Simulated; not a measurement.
**Starting-point dependence of the GW gap of GaS (P6_3/mmc)**

Aim: G0W0 for GaS (P6_3/mmc) on several starting functionals, at one mesh, band count and screening cutoff.

Main program and level: unnamed code; G0W0 on several functionals, plane waves, PAW.

Report form: the programs' logs are mostly left out.

In doubt: masses and optical values from hybrid runs of this build are listed as unsure (step 4), which bears on the screening that GW takes from such a start.

**1. The starting structure**

It takes space group P6_3/mmc (No. 194, hexagonal). Conventional cell: a = 3.585 Å, b = 3.585 Å, c = 15.500 Å, α = 90.00°, β = 90.00°, γ = 120.00°. Ga has 3 S at 2.34 Å and 1 Ga at 2.48 Å nearest. S has 3 Ga at 2.34 Å nearest. Farther neighbours and most contacts between anions are not listed.

The cell and positions come from the Crystallography Open Database and are kept as given unless a step says otherwise. The default PAW set here is soft_2. Its files were made with PBE.

**2. G0W0 on PBEsol**

Now the one-shot GW correction: screening in the RPA, then the self-energy of the levels asked for.

This step: G0W0 on PBEsol, plane waves, PAW.

input.yaml reads:

```yaml
crystal:
  lattice:
    - [3.585, 0.0, 0.0]
    - [-1.7925, 3.1047010726, 0.0]
    - [0.0, 0.0, 15.5]
  atoms:
    - { symbol: Ga, position: [0.3333333333, 0.6666666667, 0.17] }
    - { symbol: Ga, position: [0.6666666667, 0.3333333333, 0.67] }
    - { symbol: Ga, position: [0.3333333333, 0.6666666667, 0.33] }
    - { symbol: Ga, position: [0.6666666667, 0.3333333333, 0.83] }
    - { symbol: S, position: [0.3333333333, 0.6666666667, 0.6] }
    - { symbol: S, position: [0.6666666667, 0.3333333333, 0.1] }
    - { symbol: S, position: [0.3333333333, 0.6666666667, 0.9] }
    - { symbol: S, position: [0.6666666667, 0.3333333333, 0.4] }
kpoints:
  mp_grid: { grid: [6, 6, 2] }
hamiltonian:
  xc: pbesol
scf:
  occupations: { method: fixed }
gw:
  n_empty_bands: 1278
  ecut_chi: 220.0
  qp_bands: [v2, c2]
  qp_kpoints: band_edges
  screening: { model: contour_deformation }
```

Launch:

```bash
> dft run input.yaml --threads 3 --pin off --max-ram 64512MiB --backend cuda --events-out ev --progress --plain --runs-dir out --devices 1 --max-vram 24GiB  # rebuilt from the run's record
```

It took 2.1 min on 1 × NVIDIA H100 80GB HBM3 (shared by 3 runs) with 3 threads of AMD EPYC 7R13 (Zen 3), shared host; peak memory 5.7 GiB.

Numbers from this step:

| Quantity | Value |
| --- | --- |
| bands summed | 1316 |
| RPA ε∞ on this mesh (eigenvalues) | 5.577, 7.091, 7.091 |
| plane waves in the screening matrix | 1327 |
| q-points in the mesh | 72 |
| G0W0 gap on the mesh | 2.440 eV |
| k of the valence top | 0, 0, 0 |
| k of the conduction bottom | 0, -0.5, 0 |
| starting gap on the mesh | 1.461 eV |
| Z at the valence top | 0.7626 |
| Z at the conduction bottom | 0.7925 |
| least direct G0W0 gap on the computed points | 2.612 eV |

The gap on the mesh goes from 1.46 eV to 2.44 eV, a correction of +0.98 eV. Between the two edge states, bare exchange in place of the xc potential would open the gap by 5.82 eV, and correlation takes back 4.84 eV.

**3. G0W0 on PBE**

One-shot GW remembers its start. Another functional's orbitals and levels show by how much.

This step: G0W0 on PBE, plane waves, PAW.

Changes to input.yaml since step 2:

```diff
@@ -17,3 +17,3 @@
 hamiltonian:
-  xc: pbesol
+  xc: pbe
 scf:
```

The job ended after 85 s (1 × NVIDIA H100 80GB HBM3 (shared by 3 runs) with 3 threads; peak memory 5.7 GiB).

Numbers from this step:

```
bands summed                                 : 1316
RPA ε∞ on this mesh (eigenvalues)            : 5.329, 6.815, 6.815
plane waves in the screening matrix          : 1327
q-points in the mesh                         : 72
G0W0 gap on the mesh                         : 2.458 eV
k of the valence top                         : 0, 0, 0
k of the conduction bottom                   : 0, -0.5, 0
starting gap on the mesh                     : 1.576 eV
Z at the valence top                         : 0.7639
Z at the conduction bottom                   : 0.7940
least direct G0W0 gap on the computed points : 2.663 eV
```

Against the run with 6×6×2 mesh, 1278 empty bands, screening to 220 eV on PBEsol, the gap moves by +0.018 eV, while the start moved by +0.11 eV.

**4. G0W0 on HSE06**

This step: G0W0 on HSE06, plane waves, PAW.

Changes to input.yaml since step 3:

```diff
@@ -17,3 +17,3 @@
 hamiltonian:
-  xc: pbe
+  xc: hse06
 scf:
```

The job ended after 6.4 min (1 × NVIDIA H100 80GB HBM3 (shared by 3 runs) with 3 threads; peak memory 6.3 GiB; 8.3 min of CPU time).

This step gave:

* bands summed: 1316
* RPA ε∞ on this mesh (eigenvalues): 4.344, 5.443, 5.443
* plane waves in the screening matrix: 1327
* G0W0 gap on the mesh: 2.802 eV
* k of the valence top: 0, 0, 0
* k of the conduction bottom: 0, -0.5, 0
* starting gap on the mesh: 2.275 eV
* least direct G0W0 gap on the computed points: 3.140 eV

Against the run with 6×6×2 mesh, 1278 empty bands, screening to 220 eV on PBE, the gap moves by +0.34 eV, while the start moved by +0.70 eV.

**5. The starts together**

All on the 6×6×2 mesh with 1278 empty bands and screening to 220 eV. Times are wall times on 1 × NVIDIA H100 80GB HBM3 (shared by 3 runs) with 3 threads of AMD EPYC 7R13 (Zen 3), shared host, good to a factor of about two.

```csv
start,starting gap (eV),shift (eV),G0W0 gap (eV),RPA ε∞ (harmonic mean),"Z (valence, conduction)",time
PBEsol,1.46,+0.98,2.44,6.50,"0.76, 0.79",2.1 min
PBE,1.58,+0.88,2.46,6.24,"0.76, 0.79",85 s
HSE06,2.28,+0.53,2.80,5.02,"0.79, 0.82",6.4 min
```

How the two edges are built up, in eV (the quasiparticle level is the starting level plus Σx plus Σc less Vxc):

```csv
run,edge,start,Σx,Σc,Vxc,Z,QP
PBEsol,valence top,6.26,-17.48,1.16,-15.51,0.76,5.46
PBEsol,conduction bottom,7.73,-8.14,-3.68,-11.99,0.79,7.90
PBE,valence top,6.35,-17.55,1.19,-15.52,0.76,5.52
PBE,conduction bottom,7.93,-8.09,-3.65,-11.79,0.79,7.98
HSE06,valence top,5.85,-17.49,1.11,-15.84,0.79,5.31
HSE06,conduction bottom,8.13,-7.64,-3.55,-11.18,0.82,8.11
```

For a hybrid start, Vxc holds its share of exact exchange.

**6. Results**

```json
{
 "G0W0@PBEsol": "2.44 eV (start 1.46 eV)",
 "G0W0@PBE": "2.46 eV (start 1.58 eV)",
 "G0W0@HSE06": "2.80 eV (start 2.28 eV)",
 "known limits": "not at the basis limit; no spin-orbit coupling"
}
```

**Reading.** The starting gaps span 0.81 eV and the G0W0 gaps 0.36 eV. Between PBEsol and HSE06, 0.36 eV of the 0.81 eV survives, 45 %. HSE06 screens less than PBEsol (ε∞ 5.02 against 6.50). Of the 0.36 eV by which its G0W0 gap is higher, the correlation part gives +0.17 eV, and exchange with the one-particle terms, which follow the orbitals, +0.19 eV. The smallest correction, +0.53 eV, is on HSE06, the start nearest to reproducing itself. Bands and cutoff are finite, so the gap is not at the basis limit. The miss can reach some tenths of an eV and take either sign; the mesh is an error of its own. The many-body steps are scalar-relativistic: spin-orbit coupling is not in them.

[Paths, hosts, dates, memory and timing lines, banners, echoed tables and standing remarks are left out of the program output.]

[Logs are printed without paths, hosts, clocks, repeated set-up lines and the standing remarks that a program may print on its own settings, such as how far it seeks lower states.]

[Runs of the session that timed out or met a known fault of the program may be left out.]

[Cells called generated may have been cut or substituted from an entry of the Crystallography Open Database or the Materials Project.]

[Hosts, paths, dates, database ids (printed as entryN), source tags and the programs' standing remarks are cut or masked in the printed files.]
